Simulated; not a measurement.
# Ta2NiO6: parallel and opposed starts, part 2 of 3

A self-consistent run ends on one state, which hangs on the start. Several orders of Ta2NiO6 are therefore started and their energies compared.

Plane-wave spin-polarised DFT; first run at PBEsol with U = 6 eV on Ni d; each input names its own settings.

So far, largest site moment (μB): step 2 (order 1, typed as ferro ++) 1.70; step 3 (order 2, typed as antiferro +−) 1.70.

## Step 4: Run 3 (antiferro q=(0,1/2,0) +−+−)

Level of this step: PBEsol with U = 6 eV on Ni d; plane-wave spin-polarised DFT, collinear, default PAW files, self-consistent single point.

Wavevectors q are in fractions of the reciprocal vectors of the first cell as typed.

To compare like with like, the orbital state of the lowest run so far is carried over.

This order needs a doubled cell of 36 atoms.

Contents of input.yaml:

```yaml
crystal:
  lattice:
    - [4.7219, 0.0, 0.0]
    - [0.0, 9.4438, 0.0]
    - [0.0, 0.0, 9.15]
  atoms:
    - { symbol: Ta, position: [0.0, 0.0, 0.3316] }
    - { symbol: Ta, position: [0.0, 0.5, 0.3316] }
    - { symbol: Ta, position: [0.5, 0.25, 0.8316] }
    - { symbol: Ta, position: [0.5, 0.75, 0.8316] }
    - { symbol: Ta, position: [0.5, 0.25, 0.1684] }
    - { symbol: Ta, position: [0.5, 0.75, 0.1684] }
    - { symbol: Ta, position: [0.0, 0.0, 0.6684] }
    - { symbol: Ta, position: [0.0, 0.5, 0.6684] }
    - { symbol: Ni, position: [0.0, 0.0, 0.0], spin: 2.0 }
    - { symbol: Ni, position: [0.0, 0.5, 0.0], spin: -2.0 }
    - { symbol: Ni, position: [0.5, 0.25, 0.5], spin: 2.0 }
    - { symbol: Ni, position: [0.5, 0.75, 0.5], spin: -2.0 }
    - { symbol: O, position: [0.307, 0.1535, 0.0] }
    - { symbol: O, position: [0.307, 0.6535, 0.0] }
    - { symbol: O, position: [0.193, 0.4035, 0.5] }
    - { symbol: O, position: [0.193, 0.9035, 0.5] }
    - { symbol: O, position: [0.693, 0.3465, 0.0] }
    - { symbol: O, position: [0.693, 0.8465, 0.0] }
    - { symbol: O, position: [0.807, 0.0965, 0.5] }
    - { symbol: O, position: [0.807, 0.5965, 0.5] }
    - { symbol: O, position: [0.297, 0.1485, 0.327] }
    - { symbol: O, position: [0.297, 0.6485, 0.327] }
    - { symbol: O, position: [0.203, 0.3985, 0.827] }
    - { symbol: O, position: [0.203, 0.8985, 0.827] }
    - { symbol: O, position: [0.703, 0.3515, 0.327] }
    - { symbol: O, position: [0.703, 0.8515, 0.327] }
    - { symbol: O, position: [0.797, 0.1015, 0.827] }
    - { symbol: O, position: [0.797, 0.6015, 0.827] }
    - { symbol: O, position: [0.797, 0.1015, 0.173] }
    - { symbol: O, position: [0.797, 0.6015, 0.173] }
    - { symbol: O, position: [0.703, 0.3515, 0.673] }
    - { symbol: O, position: [0.703, 0.8515, 0.673] }
    - { symbol: O, position: [0.203, 0.3985, 0.173] }
    - { symbol: O, position: [0.203, 0.8985, 0.173] }
    - { symbol: O, position: [0.297, 0.1485, 0.673] }
    - { symbol: O, position: [0.297, 0.6485, 0.673] }
magnetization:
  spin_polarized: true
kpoints:
  mp_grid: { grid: [6, 3, 4] }
hamiltonian:
  xc: pbesol
  hubbard:
    occupation_matrices:
      a4_more:
        matrix:
          - [0.9957, 0.0, 0.0, 0.0, 0.0018]
          - [0.0, 0.996, 0.0016, 0.0, 0.0]
          - [0.0, 0.0016, 0.996, 0.0, 0.0]
          - [0.0, 0.0, 0.0, 0.9973, 0.0]
          - [0.0018, 0.0, 0.0, 0.0, 0.9914]
      a4_less:
        matrix:
          - [0.7467, 0.0, 0.0, 0.0, 0.3896]
          - [0.0, 0.5686, 0.4271, 0.0, 0.0]
          - [0.0, 0.4271, 0.5686, 0.0, 0.0]
          - [0.0, 0.0, 0.0, 0.9952, 0.0]
          - [0.3896, 0.0, 0.0, 0.0, 0.3776]
      a5_more:
        matrix:
          - [0.9957, 0.0, 0.0, 0.0, -0.0018]
          - [0.0, 0.996, -0.0016, 0.0, 0.0]
          - [0.0, -0.0016, 0.996, 0.0, 0.0]
          - [0.0, 0.0, 0.0, 0.9973, 0.0]
          - [-0.0018, 0.0, 0.0, 0.0, 0.9914]
      a5_less:
        matrix:
          - [0.7467, 0.0, 0.0, 0.0, -0.3896]
          - [0.0, 0.5686, -0.4271, 0.0, 0.0]
          - [0.0, -0.4271, 0.5686, 0.0, 0.0]
          - [0.0, 0.0, 0.0, 0.9952, 0.0]
          - [-0.3896, 0.0, 0.0, 0.0, 0.3776]
    sites:
      - { site: 8, l: d, u_eff: 6.0, starting_ns: [{ spin: up, occupation_matrix: a4_more }, { spin: down, occupation_matrix: a4_less }] }
      - { site: 9, l: d, u_eff: 6.0, starting_ns: [{ spin: up, occupation_matrix: a4_less }, { spin: down, occupation_matrix: a4_more }] }
      - { site: 10, l: d, u_eff: 6.0, starting_ns: [{ spin: up, occupation_matrix: a5_more }, { spin: down, occupation_matrix: a5_less }] }
      - { site: 11, l: d, u_eff: 6.0, starting_ns: [{ spin: up, occupation_matrix: a5_less }, { spin: down, occupation_matrix: a5_more }] }
scf:
  occupations: { method: fermi_dirac, width: 0.1 }
  lower_state_search: "off"
checkpoint:
  write: ground.run
  compress: false
  write_wavefunctions: false
  write_every: 100000
```

On the command line:

```bash
$ dft run input.yaml --threads 32 --pin off --max-ram 143360MiB --backend cuda --events-out ev --progress --plain --runs-dir out
```

Numbers of over 12 decimals in the logs are rounded to 6 here.

The program printed:

```text
[...]
Crystal: 36 atoms, lattice volume = 408.023 Å³
Basis set: ecut = 420 eV, 7959 PW (Γ)
Bands: 200, of which v1, the nominal top of the filled ones, is band 160 counted from 1 (159 counted from 0)
Symmetry: 4 space group operations
[...]
k-points: 24 of 72 (time reversal used)
[...]
Free energy (F): -115152.661676 eV
[...]
Internal energy: -115152.661675 eV  (E = F + TS)
E sigma→0 (E₀):  -115152.661676 eV
Entropy (-TS):   -0.000001 eV (-0.000 meV/atom)
Fermi energy:    11.113743 eV
[...]
--- Specified on-site occupations, and those of the state reported ---
  electrons in the specified blocks: 32.9324 specified, 32.9379 found
[...]
Occupation matrices written to <dir>
[key lines of the parts left out:]
SCF converged after 15 iterations
Magnetization: 0.0000 μB (160.0000 up, 160.0000 down)
```

It took 4.2 s on 1 × NVIDIA GB200 with 32 threads of Arm Neoverse V2, shared host; peak memory 1.8 GiB; 29 s of CPU time.

Site moment by element, in μB:

```csv
element,atoms,mean,spread (r.m.s.),least,largest
Ta,8,0.00,0.00,0.00,0.00
Ni,4,0.00,1.69,-1.69,1.69
O,24,0.00,0.02,-0.03,0.03
```

The atoms farthest from the mean of their element:

```
atom       x, y, z (Å)  site moment (μB)
Ni12  2.36, 7.08, 4.58             -1.69
Ni11  2.36, 2.36, 4.58              1.69
Ni10  0.00, 4.72, 0.00             -1.69
 Ni9  0.00, 0.00, 0.00              1.69
 O28  3.76, 5.68, 7.57             -0.03
 O30  3.76, 5.68, 1.58             -0.03
 O22  1.40, 6.12, 2.99             -0.03
 O36  1.40, 6.12, 6.16             -0.03
```

The run ends antiferromagnetic, with moments up to 1.69 μB, 0.466 meV an atom below the first run in free energy.

## Step 5: Run 4 (antiferro q=(1/2,1/2,0) +−+−)

The density is converged from the given moments; the state reached depends on that start.

The shells start from the occupation matrices of the lowest run so far, in the hope that the orders share one orbital state.

The cell is doubled to 36 atoms to hold this order.

This run holds the same structure in another cell (a 4.722 → 9.444 Å, b 9.444 → 6.678 Å, γ 90.0 → 45.0°).

Contents of input.yaml:

```yaml
crystal:
  lattice:
    - [9.4438, 0.0, 0.0]
    - [4.7219, 4.7219, 0.0]
    - [0.0, 0.0, 9.15]
  atoms:
    - { symbol: Ta, position: [0.0, 0.0, 0.3316] }
    - { symbol: Ta, position: [0.5, 0.0, 0.3316] }
    - { symbol: Ta, position: [0.0, 0.5, 0.8316] }
    - { symbol: Ta, position: [0.5, 0.5, 0.8316] }
    - { symbol: Ta, position: [0.0, 0.5, 0.1684] }
    - { symbol: Ta, position: [0.5, 0.5, 0.1684] }
    - { symbol: Ta, position: [0.0, 0.0, 0.6684] }
    - { symbol: Ta, position: [0.5, 0.0, 0.6684] }
    - { symbol: Ni, position: [0.0, 0.0, 0.0], spin: 2.0 }
    - { symbol: Ni, position: [0.5, 0.0, 0.0], spin: -2.0 }
    - { symbol: Ni, position: [0.0, 0.5, 0.5], spin: 2.0 }
    - { symbol: Ni, position: [0.5, 0.5, 0.5], spin: -2.0 }
    - { symbol: O, position: [0.0, 0.307, 0.0] }
    - { symbol: O, position: [0.5, 0.307, 0.0] }
    - { symbol: O, position: [0.693, 0.807, 0.5] }
    - { symbol: O, position: [0.193, 0.807, 0.5] }
    - { symbol: O, position: [0.0, 0.693, 0.0] }
    - { symbol: O, position: [0.5, 0.693, 0.0] }
    - { symbol: O, position: [0.307, 0.193, 0.5] }
    - { symbol: O, position: [0.807, 0.193, 0.5] }
    - { symbol: O, position: [0.0, 0.297, 0.327] }
    - { symbol: O, position: [0.5, 0.297, 0.327] }
    - { symbol: O, position: [0.703, 0.797, 0.827] }
    - { symbol: O, position: [0.203, 0.797, 0.827] }
    - { symbol: O, position: [0.0, 0.703, 0.327] }
    - { symbol: O, position: [0.5, 0.703, 0.327] }
    - { symbol: O, position: [0.297, 0.203, 0.827] }
    - { symbol: O, position: [0.797, 0.203, 0.827] }
    - { symbol: O, position: [0.297, 0.203, 0.173] }
    - { symbol: O, position: [0.797, 0.203, 0.173] }
    - { symbol: O, position: [0.0, 0.703, 0.673] }
    - { symbol: O, position: [0.5, 0.703, 0.673] }
    - { symbol: O, position: [0.703, 0.797, 0.173] }
    - { symbol: O, position: [0.203, 0.797, 0.173] }
    - { symbol: O, position: [0.0, 0.297, 0.673] }
    - { symbol: O, position: [0.5, 0.297, 0.673] }
magnetization:
  spin_polarized: true
kpoints:
  mp_grid: { grid: [3, 6, 4] }
hamiltonian:
  xc: pbesol
  hubbard:
    occupation_matrices:
      a4_more:
        matrix:
          - [0.9956, 0.0, 0.0, 0.0, 0.002]
          - [0.0, 0.996, 0.0016, 0.0, 0.0]
          - [0.0, 0.0016, 0.996, 0.0, 0.0]
          - [0.0, 0.0, 0.0, 0.9973, 0.0]
          - [0.002, 0.0, 0.0, 0.0, 0.9912]
      a4_less:
        matrix:
          - [0.7472, 0.0, 0.0, 0.0, 0.3888]
          - [0.0, 0.5685, 0.4272, 0.0, 0.0]
          - [0.0, 0.4272, 0.5685, 0.0, 0.0]
          - [0.0, 0.0, 0.0, 0.9952, 0.0]
          - [0.3888, 0.0, 0.0, 0.0, 0.3791]
      a5_more:
        matrix:
          - [0.9956, 0.0, 0.0, 0.0, -0.002]
          - [0.0, 0.996, -0.0016, 0.0, 0.0]
          - [0.0, -0.0016, 0.996, 0.0, 0.0]
          - [0.0, 0.0, 0.0, 0.9973, 0.0]
          - [-0.002, 0.0, 0.0, 0.0, 0.9912]
      a5_less:
        matrix:
          - [0.7472, 0.0, 0.0, 0.0, -0.3888]
          - [0.0, 0.5685, -0.4272, 0.0, 0.0]
          - [0.0, -0.4272, 0.5685, 0.0, 0.0]
          - [0.0, 0.0, 0.0, 0.9952, 0.0]
          - [-0.3888, 0.0, 0.0, 0.0, 0.3791]
    sites:
      - { site: 8, l: d, u_eff: 6.0, starting_ns: [{ spin: up, occupation_matrix: a4_more }, { spin: down, occupation_matrix: a4_less }] }
      - { site: 9, l: d, u_eff: 6.0, starting_ns: [{ spin: up, occupation_matrix: a4_less }, { spin: down, occupation_matrix: a4_more }] }
      - { site: 10, l: d, u_eff: 6.0, starting_ns: [{ spin: up, occupation_matrix: a5_more }, { spin: down, occupation_matrix: a5_less }] }
      - { site: 11, l: d, u_eff: 6.0, starting_ns: [{ spin: up, occupation_matrix: a5_less }, { spin: down, occupation_matrix: a5_more }] }
scf:
  occupations: { method: fermi_dirac, width: 0.1 }
  lower_state_search: "off"
checkpoint:
  write: ground.run
  compress: false
  write_wavefunctions: false
  write_every: 100000
```

The program printed:

```text
[...]
Crystal: 36 atoms, lattice volume = 408.023 Å³
Basis set: ecut = 420 eV, 7935 PW (Γ)
Bands: 200, of which v1, the nominal top of the filled ones, is band 160 counted from 1 (159 counted from 0)
Symmetry: 8 space group operations
[...]
k-points: 24 of 72
[...]
Starting moments: Σ|m| = 8 μB on 4 of 36 sites
[...]
Free energy (F): -115152.644436 eV
[...]
Internal energy: -115152.644434 eV  (E = F + TS)
E sigma→0 (E₀):  -115152.644435 eV
Entropy (-TS):   -0.000001 eV (-0.000 meV/atom)
Fermi energy:    11.096200 eV
[...]
--- Specified on-site occupations, and those of the state reported ---
  electrons in the specified blocks: 32.9384 specified, 32.9330 found
[...]
Occupation matrices written to <dir>
[key lines of the parts left out:]
SCF converged after 14 iterations
Magnetization: -0.0000 μB (160.0000 up, 160.0000 down)
```

Run time: 3.3 s. Hardware: 1 × NVIDIA GB200 with 32 threads; peak memory 1.9 GiB.

The run ends antiferromagnetic, with moments up to 1.70 μB.

## Step 6: Start 5: antiferro q=(0,0,1/2) +−+−

The density is converged from the given moments; the state reached depends on that start.

The shells start from the occupation matrices of the lowest run so far, in the hope that the orders share one orbital state.

The cell is doubled to 36 atoms to hold this order.

This run holds the same structure in another cell (a 9.444 → 4.722 Å, b 6.678 → 4.722 Å, c 9.150 → 18.300 Å, γ 45.0 → 90.0°).

input.yaml, the sections that differ from step 5:

```yaml
crystal:
  lattice:
    - [4.7219, 0.0, 0.0]
    - [0.0, 4.7219, 0.0]
    - [0.0, 0.0, 18.3]
  atoms:
    - { symbol: Ta, position: [0.0, 0.0, 0.1658] }
    - { symbol: Ta, position: [0.0, 0.0, 0.6658] }
    - { symbol: Ta, position: [0.5, 0.5, 0.4158] }
    - { symbol: Ta, position: [0.5, 0.5, 0.9158] }
    - { symbol: Ta, position: [0.5, 0.5, 0.0842] }
    - { symbol: Ta, position: [0.5, 0.5, 0.5842] }
    - { symbol: Ta, position: [0.0, 0.0, 0.3342] }
    - { symbol: Ta, position: [0.0, 0.0, 0.8342] }
    - { symbol: Ni, position: [0.0, 0.0, 0.0], spin: 2.0 }
    - { symbol: Ni, position: [0.0, 0.0, 0.5], spin: -2.0 }
    - { symbol: Ni, position: [0.5, 0.5, 0.25], spin: 2.0 }
    - { symbol: Ni, position: [0.5, 0.5, 0.75], spin: -2.0 }
    - { symbol: O, position: [0.307, 0.307, 0.0] }
    - { symbol: O, position: [0.307, 0.307, 0.5] }
    - { symbol: O, position: [0.193, 0.807, 0.25] }
    - { symbol: O, position: [0.193, 0.807, 0.75] }
    - { symbol: O, position: [0.693, 0.693, 0.0] }
    - { symbol: O, position: [0.693, 0.693, 0.5] }
    - { symbol: O, position: [0.807, 0.193, 0.25] }
    - { symbol: O, position: [0.807, 0.193, 0.75] }
    - { symbol: O, position: [0.297, 0.297, 0.1635] }
    - { symbol: O, position: [0.297, 0.297, 0.6635] }
    - { symbol: O, position: [0.203, 0.797, 0.4135] }
    - { symbol: O, position: [0.203, 0.797, 0.9135] }
    - { symbol: O, position: [0.703, 0.703, 0.1635] }
    - { symbol: O, position: [0.703, 0.703, 0.6635] }
    - { symbol: O, position: [0.797, 0.203, 0.4135] }
    - { symbol: O, position: [0.797, 0.203, 0.9135] }
    - { symbol: O, position: [0.797, 0.203, 0.0865] }
    - { symbol: O, position: [0.797, 0.203, 0.5865] }
    - { symbol: O, position: [0.703, 0.703, 0.3365] }
    - { symbol: O, position: [0.703, 0.703, 0.8365] }
    - { symbol: O, position: [0.203, 0.797, 0.0865] }
    - { symbol: O, position: [0.203, 0.797, 0.5865] }
    - { symbol: O, position: [0.297, 0.297, 0.3365] }
    - { symbol: O, position: [0.297, 0.297, 0.8365] }
kpoints:
  mp_grid: { grid: [6, 6, 2] }
# magnetization, hamiltonian, scf, checkpoint: as in step 5
```

The program printed:

```text
[...]
Crystal: 36 atoms, lattice volume = 408.023 Å³
Basis set: ecut = 420 eV, 7981 PW (Γ)
Bands: 200, of which v1, the nominal top of the filled ones, is band 160 counted from 1 (159 counted from 0)
Symmetry: 8 space group operations
[...]
k-points: 20 of 72
[...]
Starting moments: Σ|m| = 8 μB on 4 of 36 sites
[...]
Free energy (F): -115152.645448 eV
[...]
Internal energy: -115152.645447 eV  (E = F + TS)
E sigma→0 (E₀):  -115152.645448 eV
Entropy (-TS):   -0.000001 eV (-0.000 meV/atom)
Fermi energy:    11.097146 eV
[...]
--- Specified on-site occupations, and those of the state reported ---
  electrons in the specified blocks: 32.9384 specified, 32.9331 found
[...]
Occupation matrices written to <dir>
[key lines of the parts left out:]
SCF converged after 14 iterations
Magnetization: 0.0000 μB (160.0000 up, 160.0000 down)
```

Wall time 4 s (1 × NVIDIA GB200 with 32 threads); peak memory 1.7 GiB.

The run ends antiferromagnetic, with moments up to 1.70 μB.

## Step 7: Start 6: antiferro +−

The same order again, its shells started from the orbital state of the lowest run.

Contents of input.yaml:

```yaml
crystal:
  lattice:
    - [4.7219, 0.0, 0.0]
    - [0.0, 4.7219, 0.0]
    - [0.0, 0.0, 9.15]
  atoms:
    - { symbol: Ta, position: [0.0, 0.0, 0.3316] }
    - { symbol: Ta, position: [0.5, 0.5, 0.8316] }
    - { symbol: Ta, position: [0.5, 0.5, 0.1684] }
    - { symbol: Ta, position: [0.0, 0.0, 0.6684] }
    - { symbol: Ni, position: [0.0, 0.0, 0.0], spin: 2.0 }
    - { symbol: Ni, position: [0.5, 0.5, 0.5], spin: -2.0 }
    - { symbol: O, position: [0.307, 0.307, 0.0] }
    - { symbol: O, position: [0.193, 0.807, 0.5] }
    - { symbol: O, position: [0.693, 0.693, 0.0] }
    - { symbol: O, position: [0.807, 0.193, 0.5] }
    - { symbol: O, position: [0.297, 0.297, 0.327] }
    - { symbol: O, position: [0.203, 0.797, 0.827] }
    - { symbol: O, position: [0.703, 0.703, 0.327] }
    - { symbol: O, position: [0.797, 0.203, 0.827] }
    - { symbol: O, position: [0.797, 0.203, 0.173] }
    - { symbol: O, position: [0.703, 0.703, 0.673] }
    - { symbol: O, position: [0.203, 0.797, 0.173] }
    - { symbol: O, position: [0.297, 0.297, 0.673] }
magnetization:
  spin_polarized: true
kpoints:
  mp_grid: { grid: [6, 6, 4] }
hamiltonian:
  xc: pbesol
  hubbard:
    occupation_matrices:
      a4_more:
        matrix:
          - [0.9956, 0.0, 0.0, 0.0, 0.002]
          - [0.0, 0.996, 0.0016, 0.0, 0.0]
          - [0.0, 0.0016, 0.996, 0.0, 0.0]
          - [0.0, 0.0, 0.0, 0.9973, 0.0]
          - [0.002, 0.0, 0.0, 0.0, 0.9912]
      a4_less:
        matrix:
          - [0.7472, 0.0, 0.0, 0.0, 0.3888]
          - [0.0, 0.5685, 0.4272, 0.0, 0.0]
          - [0.0, 0.4272, 0.5685, 0.0, 0.0]
          - [0.0, 0.0, 0.0, 0.9952, 0.0]
          - [0.3888, 0.0, 0.0, 0.0, 0.3791]
      a5_more:
        matrix:
          - [0.9956, 0.0, 0.0, 0.0, -0.002]
          - [0.0, 0.996, -0.0016, 0.0, 0.0]
          - [0.0, -0.0016, 0.996, 0.0, 0.0]
          - [0.0, 0.0, 0.0, 0.9973, 0.0]
          - [-0.002, 0.0, 0.0, 0.0, 0.9912]
      a5_less:
        matrix:
          - [0.7472, 0.0, 0.0, 0.0, -0.3888]
          - [0.0, 0.5685, -0.4272, 0.0, 0.0]
          - [0.0, -0.4272, 0.5685, 0.0, 0.0]
          - [0.0, 0.0, 0.0, 0.9952, 0.0]
          - [-0.3888, 0.0, 0.0, 0.0, 0.3791]
    sites:
      - { site: 4, l: d, u_eff: 6.0, starting_ns: [{ spin: up, occupation_matrix: a4_more }, { spin: down, occupation_matrix: a4_less }] }
      - { site: 5, l: d, u_eff: 6.0, starting_ns: [{ spin: up, occupation_matrix: a5_less }, { spin: down, occupation_matrix: a5_more }] }
scf:
  occupations: { method: fermi_dirac, width: 0.1 }
  lower_state_search: "off"
checkpoint:
  write: ground.run
  compress: false
  write_wavefunctions: false
  write_every: 100000
```

The program printed:

```text
[...]
GPU FFT provider: cuFFT
GPU libraries: cuBLAS 13.8.1, cuFFT 12.4.0, cuSOLVER 12.3.2
[...]
Crystal: 18 atoms, lattice volume = 204.012 Å³
Basis set: ecut = 420 eV, 3983 PW (Γ)
Bands: 100, of which v1, the nominal top of the filled ones, is band 80 counted from 1 (79 counted from 0)
Symmetry: 8 space group operations
[...]
k-points: 39 of 144
[...]
Free energy (F): -57576.322906 eV
[...]
Internal energy: -57576.322906 eV  (E = F + TS)
E sigma→0 (E₀):  -57576.322906 eV
Entropy (-TS):   -0.000001 eV (-0.000 meV/atom)
Fermi energy:    11.095099 eV
[...]
--- Specified on-site occupations, and those of the state reported ---
  electrons in the specified blocks: 16.4692 specified, 16.4666 found
[...]
Occupation matrices written to <dir>
[key lines of the parts left out:]
SCF converged after 14 iterations
Magnetization: 0.0000 μB (80.0000 up, 80.0000 down)
```

Elapsed: 2.5 s, on 1 × NVIDIA GB200 with 32 threads; peak memory 1.2 GiB.

The run ends antiferromagnetic, with moments up to 1.70 μB.

It ends on the same state as the earlier run of this order.

(Continued in part 3 of 3.)

[Logs and program files are shortened in this print: banners, set-up blocks, solver, clock and traceback lines can be left out without a mark of their own.]

[Logs are printed without paths, hosts, clocks, repeated set-up lines and the standing remarks that a program may print on its own settings, such as how far it seeks lower states.]

[Hosts, paths, dates, database ids (printed as entryN), source tags and the programs' standing remarks are cut or masked in the printed files.]

[Where a cell is said to come from a database of computed structures, the database is the Materials Project.]
